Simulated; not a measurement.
# AlP (F-43m) under uniaxial strain along [001]

Aim: how do the optical modes of AlP (F-43m) shift and split under this strain?

Program: an electronic-structure code. Level of theory: DFT PBE, scalar-relativistic, plane waves, PAW; PAW set soft_1. Results are calculated unless marked as measured.

Report form: the programs' logs are mostly left out.

The database entry behind the starting cell differs from later determinations by our own check (0.1 to 0.3 % short, probably kX units), so it need not match the best structure at ambient conditions.

## (1) The starting structure

Symmetry: F-43m, No. 216, cubic system. Conventional cell: a = 5.451 Å, b = 5.451 Å, c = 5.451 Å, α = 90.00°, β = 90.00°, γ = 90.00°. Nearest to Al lie 4 P at 2.36 Å. P has 4 Al at 2.36 Å nearest. Farther neighbours are not listed.

As a file:

```cif
data_structure
_symmetry_space_group_name_H-M 'P 1'
_symmetry_Int_Tables_number 1
_cell_length_a 3.8544
_cell_length_b 3.8544
_cell_length_c 3.8544
_cell_angle_alpha 60.000
_cell_angle_beta 60.000
_cell_angle_gamma 60.000
_cell_volume 40.49
loop_
_atom_site_label
_atom_site_type_symbol
_atom_site_fract_x
_atom_site_fract_y
_atom_site_fract_z
_atom_site_occupancy
Al1 Al 0.00000 0.00000 0.00000 1
P2 P 0.75000 0.75000 0.75000 1
```

## (2) Bringing the structure to rest

The cell and atoms are relaxed, since residual forces and stress would shift the frequencies.

File input.yaml:

```yaml
crystal:
  lattice:
    - [0.0, 2.7255, 2.7255]
    - [2.7255, 0.0, 2.7255]
    - [2.7255, 2.7255, 0.0]
  atoms:
    - { symbol: Al, position: [0.0, 0.0, 0.0] }
    - { symbol: P, position: [0.75, 0.75, 0.75] }
kpoints:
  mp_grid: { grid: [8, 8, 8] }
hamiltonian:
  xc: pbe
  pseudopotentials: { kind: paw, paw: { folder: soft_1 } }
scf:
  occupations: { method: gaussian, width: 0.02 }
output:
  forces: true
  stress: true
  eigenvalues: true
  write_density: true
  write_potential: true
  elf: true
  volumetric_format: npy
relax:
  adjacent_minimum: "off"
  f_tol: 0.005
  max_steps: 80
  cell: { stress_tol: 0.05 }
```

The run is started by

```console
dft run input.yaml --threads 4 --pin off --max-ram 10240MiB --backend cpu --events-out ev --progress --plain --runs-dir out
```

Elapsed: 1.5 s, on 4 threads of Arm Neoverse V2, shared host; peak memory 0.3 GiB.

Relaxation path:

| step | energy less that of the first step (eV) | largest force component (eV/Å) | pressure (GPa) | volume (Å³) |
| --- | --- | --- | --- | --- |
| 1 | 0.0000 | 0.0000 | 2.72 | 40.49 |
| 2 | -0.0097 | 0.0000 | 0.69 | 41.42 |
| 3 | -0.0104 | 0.0000 | 0.03 | 41.74 |
| 4* | -0.0105 | 0.0000 | 0.04 | 41.74 |

Relaxation steps marked * repeat the geometry before them on a plane-wave basis chosen anew for their cell, so energy and pressure can jump there.

Forces are held to the 24 operations that the run works with; a distortion that breaks them can't arise in this run.

| conventional cell, symmetrised | before | after | change |
| --- | --- | --- | --- |
| a (Å) | 5.451 | 5.507 | +1.0 % |
| b (Å) | 5.451 | 5.507 | +1.0 % |
| c (Å) | 5.451 | 5.507 | +1.0 % |
| volume (Å³/atom) | 20.25 | 20.87 | +3.1 % |

The relaxed structure:

```xyz
2
Lattice="0.0000 2.7533 2.7533 2.7533 0.0000 2.7533 2.7533 2.7533 0.0000" Properties=species:S:1:pos:R:3 pbc="T T T"
Al    0.0000    0.0000    0.0000
P     4.1299    4.1299    4.1299
```

This step gave:

- pressure: 0.03760 GPa
- gap on the k-mesh: 1.631 eV
- volume per atom: 20.87 Å³

Electrostatic potential energy in the ac plane of a cell with a along [110], b along [-110] and c along [001] of the cube at fractional y = 0.000, with atoms of Al and P within 0.2 Å of it. With pseudopotentials it is smooth inside the atoms' cores, unlike the true potential.

Ten even steps from '_' (-42 eV) to '@' (10 eV), each cell a mean:
```
@@##**%%@@@@@@@@##**%%@@##**%%@@@@@@@@##**%%
****##@@@@@@@@@@%%********##@@@@@@@@@@%%****
##%%%%@@@@@@@@@@@@%%####%%%%@@@@@@@@@@@@%%##
@@@@@@@@@@@@@@@@@@@@@@@@@@@@@@@@@@@@@@@@@@@@
@@@@@@@@@@@@@@@@@@@@@@@@@@@@@@@@@@@@@@@@@@@@
@@@@@@@@@@@@@@@@@@@@@@@@@@@@@@@@@@@@@@@@@@@@
@@@@@@@@@@@@@@@@@@@@@@@@@@@@@@@@@@@@@@@@@@@@
@@@@@@@@@@@@@@@@@@@@@@@@@@@@@@@@@@@@@@@@@@@@
@@@@@@@@%%####%%@@@@@@@@@@@@@@%%####%%@@@@@@
@@@@@@##--..::++%%@@@@@@@@@@##--..::++%%@@@@
@@@@%%++______::##@@@@@@@@%%++______::##@@@@
%%%%%%++______::##%%%%%%%%%%++______::##%%%%
**##%%##--..::++%%##****##%%##--..::++%%##**
##**##%%##**##%%##**####**##%%##**##%%##**##
@@%%**%%@@@@@@%%##**@@@@%%**%%@@@@@@%%##**@@
```
Columns run along a (7.8 Å; values clipped at the 3rd and 97th percentile), rows up along c (5.5 Å), edges of the conventional cell, whose origin can differ from the input's. Atoms in or near the plane, at fractional coordinates: Al at (0.50, 0.00), Al at (0.00, 0.00), P at (0.75, 0.25), P at (0.25, 0.25).

ELF in the ac plane of a cell with a along [110], b along [-110] and c along [001] of the cube at fractional y = 0.000, with atoms of Al and P within 0.2 Å of it. It is the smooth field of the valence electrons, not physical close to the nuclei.

Ten even steps from '_' (0.01) to '@' (0.93), each cell a mean:
```
____::====--====--..______::====--====--..__
....::..........::::......::..........::::..
----::..________..::------::..________..::--
::::..____________..::::::..____________..::
..__________________....__________________..
____________________________________________
______..::----..____________..::----..______
____..--**##**==::________..--**##**==::____
__..--**##%%%%##++::____..--**##%%%%##++::__
__::++##**++++##**==..__::++##**++++##**==..
::==####--__..**%%**--::==####--__..**%%**--
--##@@@@==__..##@@%%++--##@@@@==__..##@@%%++
--##@@@@%%++**@@@@@@++--##@@@@%%++**@@@@@@++
__++@@@@@@%%%%@@@@%%::__++@@@@@@%%%%@@@@%%::
--..**%%%%####%%%%--..--..**%%%%####%%%%--..
```
Columns run along a (7.8 Å), rows up along c (5.5 Å), edges of the conventional cell, whose origin can differ from the input's. Atoms in or near the plane, at fractional coordinates: Al at (0.50, 0.00), Al at (0.00, 0.00), P at (0.75, 0.25), P at (0.25, 0.25).

Valence density in the ac plane of a cell with a along [110], b along [-110] and c along [001] of the cube at fractional y = 0.000, with atoms of Al and P within 0.2 Å of it. It is the smooth field of the valence electrons, not physical close to the nuclei.

Ten even steps from '0' (0.02 e/Å³) to '9' (0.74 e/Å³), each cell a mean:
```
0111111111001111111110
1110000011111100000111
2110000001121100000011
1100000000111000000001
0000000000000000000000
0000000000000000000000
0000000000000000000000
0001222100000012221000
0012566410000125664100
0025788631000257886310
0137624852101376248521
1259725973212597259732
2358989974223589899742
1246677653112466776531
0123333332001233333320
```
Columns run along a (7.8 Å), rows up along c (5.5 Å), edges of the conventional cell, whose origin can differ from the input's. Atoms in or near the plane, at fractional coordinates: Al at (0.50, 0.00), Al at (0.00, 0.00), P at (0.75, 0.25), P at (0.25, 0.25).

In this step the volume went from 20.25 to 20.87 Å³/atom.

## (3) Tight relaxation

A first tight relaxation and response on 8×8×8 k points, not shown, drew a warning on the mesh, so the tight relaxation is repeated on 12×12×12 points.

File input.yaml:

```yaml
crystal:
  lattice:
    - [0.0, 2.7535785374, 2.7535785374]
    - [2.7535785374, 0.0, 2.7535785374]
    - [2.7535785374, 2.7535785374, 0.0]
  atoms:
    - { symbol: Al, position: [0.0, 0.0, 0.0] }
    - { symbol: P, position: [0.75, 0.75, 0.75] }
kpoints:
  mp_grid: { grid: [12, 12, 12] }
hamiltonian:
  xc: pbe
  pseudopotentials: { kind: paw, paw: { folder: soft_1 } }
scf:
  occupations: { method: fixed }
output:
  forces: true
  stress: true
  eigenvalues: true
relax:
  adjacent_minimum: "off"
  f_tol: 0.001
  max_steps: 60
  cell: { stress_tol: 0.01 }
```

Run time: 1.5 s. Hardware: 4 threads; peak memory 0.32 GiB; 5.5 s of CPU time.

Little changed from the start: no atom moved by 0.005 Å and no cell edge by 0.1 %.

This step gave:

| Property | Result |
| --- | --- |
| pressure | 0.005522 GPa |
| gap on the k-mesh | 1.632 eV |
| volume per atom | 20.88 Å³ |

The forces vanish by symmetry and the pressure is 0.006 GPa, within the tolerances set. The cell now holds 20.88 Å³/atom.

## (4) Modes at rest

The modes at rest are the reference of the series, and the response to a field gives the dielectric tensor and the Born charges.

input.yaml: that of step 3 with these lines changed.

```diff
@@ -16,9 +16,6 @@
 output:
-  forces: true
-  stress: true
   eigenvalues: true
-relax:
-  adjacent_minimum: "off"
-  f_tol: 0.001
-  max_steps: 60
-  cell: { stress_tol: 0.01 }
+phonons:
+  method: dfpt
+  dielectric: true
+  rigid_motions: translations
```

Run time: 14 s. Hardware: 4 threads; peak memory 0.58 GiB.

This step gave:

| Item | Value |
| --- | --- |
| sum-rule residual before enforcement | 3.17e-5 eV/Å² |
| miss of the charge sum rule | 1.76e-5 e |
| estimated error of the dielectric tensor | 0.02183 |
| estimated error of the Born charges | 0.007236 e |
| point group | -43m |
| highest optical mode at the zone centre (no LO-TO term) | 426.5 cm⁻¹ |
| lowest optical zone-centre mode | 426.5 cm⁻¹ |
| mean high-frequency dielectric constant | 8.119 |
| largest Born charge (third of the trace) | 2.245 e |
| mean static dielectric constant | 10.38 |
| top of the zone-centre spectrum with the field | 482.3 cm⁻¹ |

Without the LO-TO term. Patterns of degenerate modes are one choice out of their space. The modes at Γ (shares of kinetic energy by element, %):

| mode | frequency (cm⁻¹) | symmetry | Al % | P % |
| --- | --- | --- | --- | --- |
| 1 | 0.0 | acoustic | 47 | 53 |
| 2 | 0.0 | acoustic | 47 | 53 |
| 3 | 0.0 | acoustic | 47 | 53 |
| 4 | 426.5 | T2 | 53 | 47 |
| 5 | 426.5 | T2 | 53 | 47 |
| 6 | 426.5 | T2 | 53 | 47 |

Displacements in mode 4 (426.5 cm⁻¹), the largest set to 1:
```
Al1  0.00  1.00 -0.10
P2   0.00 -0.87  0.09
```

Optical modes at the zone centre, without and with the macroscopic field of the longitudinal modes; each column is sorted by frequency, so a row need not hold one and the same mode. Modes with and without the field, by row:

| rank among optical modes | no field (cm⁻¹) | q along (1, 0, 0) (cm⁻¹) |
| --- | --- | --- |
| 1 | 426.5 | 426.5 |
| 2 | 426.5 | 426.5 |
| 3 | 426.5 | 482.3 |

Born charge (rows field, columns displacement) (e), principal values of the symmetric part by kind of site:

| atom | atoms with these values | low | middle | high | mean |
| --- | --- | --- | --- | --- | --- |
| Al1 | 1 | 2.24 | 2.24 | 2.24 | 2.24 |
| P2 | 1 | -2.24 | -2.24 | -2.24 | -2.24 |

In full for Al1:

```
2.24 0.00 0.00
0.00 2.24 0.00
0.00 0.00 2.24
```

High-frequency dielectric tensor:

```
8.12 0.00 0.00
0.00 8.12 0.00
0.00 0.00 8.12
```

Static dielectric tensor (ions relaxed, fixed cell):

```
10.38  0.00  0.00
 0.00 10.38  0.00
 0.00  0.00 10.38
```

Transverse modes. Lines of the infrared spectrum (strongest = 100):

| position (cm⁻¹) | label | relative intensity |
| --- | --- | --- |
| 426 | T2 | 100 |

Before it was imposed, the acoustic sum rule was missed by 3.2e-5 eV/Å² and the charge sum rule by 1.8e-5 e. Small misses are needed for a sound result but don't prove that mesh and cutoff are converged. The lowest optical mode is real, 426 cm⁻¹.

## (5) Relaxation of a member: uniaxial strain of +4 % along [001]

The cell takes a uniaxial strain of +4 % along [001]. The strained length and the angles are held, while the rest of the cell and the atoms relax.

input.yaml, the sections that differ from step 4:

```yaml
crystal:
  lattice:
    - [0.0, 2.7277463738, 2.863721679]
    - [2.7277463738, 0.0, 2.863721679]
    - [2.7277463738, 2.7277463738, 0.0]
  atoms:
    - { symbol: Al, position: [0.0, 0.0, 0.0] }
    - { symbol: P, position: [0.75, 0.75, 0.75] }
  conventional_axes: [[-1, 1, 1], [1, -1, 1], [1, 1, -1]]
output:
  forces: true
  stress: true
  eigenvalues: true
relax:
  adjacent_minimum: "off"
  f_tol: 0.001
  max_steps: 60
  cell: { stress_tol: 0.01, fix: [c, angles] }
# kpoints, hamiltonian, scf: as in step 4
# phonons: removed
```

Wall time 5.4 s (4 threads); peak memory 0.4 GiB; 21 s of CPU time.

The steps of the relaxation:

| step | energy less that of the first step (eV) | largest force component (eV/Å) | pressure (GPa) | volume (Å³) |
| --- | --- | --- | --- | --- |
| 1 | 0.0000 | 0.0000 | -1.68 | 42.62 |
| 2 | -0.0004 | 0.0000 | -1.32 | 42.41 |
| 3 | -0.0004 | 0.0000 | -1.23 | 42.36 |
| 4* | -0.0004 | 0.0000 | -1.24 | 42.36 |

Relaxation steps marked * repeat the geometry before them on a plane-wave basis chosen anew for their cell, so energy and pressure can jump there.

The run keeps the 8 symmetry operations that it works with, so distortions that break them were not tested.

| conventional cell, symmetrised | before | after | change |
| --- | --- | --- | --- |
| a (Å) | 3.858 | 3.846 | -0.3 % |
| b (Å) | 3.858 | 3.846 | -0.3 % |
| c (Å) | 5.727 | 5.727 | +0.0 % |
| volume (Å³/atom) | 21.31 | 21.18 | -0.6 % |

The relaxed structure:

```cif
data_structure
_symmetry_space_group_name_H-M 'P 1'
_symmetry_Int_Tables_number 1
_cell_length_a 3.9494
_cell_length_b 3.9494
_cell_length_c 3.8462
_cell_angle_alpha 60.861
_cell_angle_beta 60.861
_cell_angle_gamma 58.279
_cell_volume 42.36
loop_
_atom_site_label
_atom_site_type_symbol
_atom_site_fract_x
_atom_site_fract_y
_atom_site_fract_z
_atom_site_occupancy
Al1 Al 0.00000 0.00000 0.00000 1
P2 P 0.75000 0.75000 0.75000 1
```

Numbers from this step:

```
pressure          : -1.235 GPa
gap on the k-mesh : 1.487 eV
volume per atom   : 21.18 Å³
```

The forces vanish by symmetry.

The cell shrank by 0.6 % in volume.

## (6) Zone-centre modes of the member: uniaxial strain of +4 % along [001]

The zone-centre modes follow for uniaxial strain of +4 % along [001], with the response to a field.

input.yaml, the sections that differ from step 5:

```yaml
crystal:
  lattice:
    - [0.0, 2.7196508148, 2.863721679]
    - [2.7196508148, 0.0, 2.863721679]
    - [2.7196508148, 2.7196508148, 0.0]
  atoms:
    - { symbol: Al, position: [0.0, 0.0, 0.0] }
    - { symbol: P, position: [0.75, 0.75, 0.75] }
output:
  eigenvalues: true
phonons:
  method: dfpt
  dielectric: true
  rigid_motions: translations
# kpoints, hamiltonian, scf: as in step 5
# relax: removed
```

Elapsed: 46 s, on 4 threads; peak memory 1.2 GiB; 2.9 min of CPU time.

Numbers from this step:

* sum-rule residual before enforcement: 6.91e-5 eV/Å²
* miss of the charge sum rule: 6.68e-4 e
* estimated error of the dielectric tensor: 0.02252
* estimated error of the Born charges: 0.008470 e
* point group: -42m
* highest optical mode at the zone centre (no LO-TO term): 420.9 cm⁻¹
* lowest optical zone-centre mode: 415.7 cm⁻¹
* mean high-frequency dielectric constant: 8.199
* largest Born charge (third of the trace): 2.263 e
* mean static dielectric constant: 10.57
* top of the zone-centre spectrum with the field: 481.9 cm⁻¹

Without the LO-TO term. Patterns of degenerate modes are one choice out of their space. Modes at Γ, with each element's share of the kinetic energy:

| mode | frequency (cm⁻¹) | symmetry | Al % | P % |
| --- | --- | --- | --- | --- |
| 1 | 0.0 | acoustic | 47 | 53 |
| 2 | 0.0 | acoustic | 47 | 53 |
| 3 | 0.0 | acoustic | 47 | 53 |
| 4 | 415.7 | E | 53 | 47 |
| 5 | 415.7 | E | 53 | 47 |
| 6 | 420.9 | B2 | 53 | 47 |

Transverse modes. Infrared lines, with heights relative to the strongest:

| position (cm⁻¹) | label | relative intensity |
| --- | --- | --- |
| 416 | E | 100 |
| 421 | B2 | 60 |

Without the LO-TO term the lowest optical mode is real, 416 cm⁻¹, and the highest lies at 420.9 cm⁻¹.

## (7) A member of the series: uniaxial strain of -4 % along [001]

The cell takes a uniaxial strain of -4 % along [001]. The strained length and the angles are held, while the rest of the cell and the atoms relax.

input.yaml, the sections that differ from step 6:

```yaml
crystal:
  lattice:
    - [0.0, 2.7817846639, 2.6434353958]
    - [2.7817846639, 0.0, 2.6434353958]
    - [2.7817846639, 2.7817846639, 0.0]
  atoms:
    - { symbol: Al, position: [0.0, 0.0, 0.0] }
    - { symbol: P, position: [0.75, 0.75, 0.75] }
  conventional_axes: [[-1, 1, 1], [1, -1, 1], [1, 1, -1]]
output:
  forces: true
  stress: true
  eigenvalues: true
relax:
  adjacent_minimum: "off"
  f_tol: 0.001
  max_steps: 60
  cell: { stress_tol: 0.01, fix: [c, angles] }
# kpoints, hamiltonian, scf: as in step 6
# phonons: removed
```

Run time: 5.2 s. Hardware: 4 threads; peak memory 0.4 GiB.

(Part 1 of 2 ends here.)

[Logs are printed without paths, hosts, clocks, repeated set-up lines and the standing remarks that a program may print on its own settings, such as how far it seeks lower states.]

[Hosts, paths, dates, database ids (printed as entryN), source tags and the programs' standing remarks are cut or masked in the printed files.]
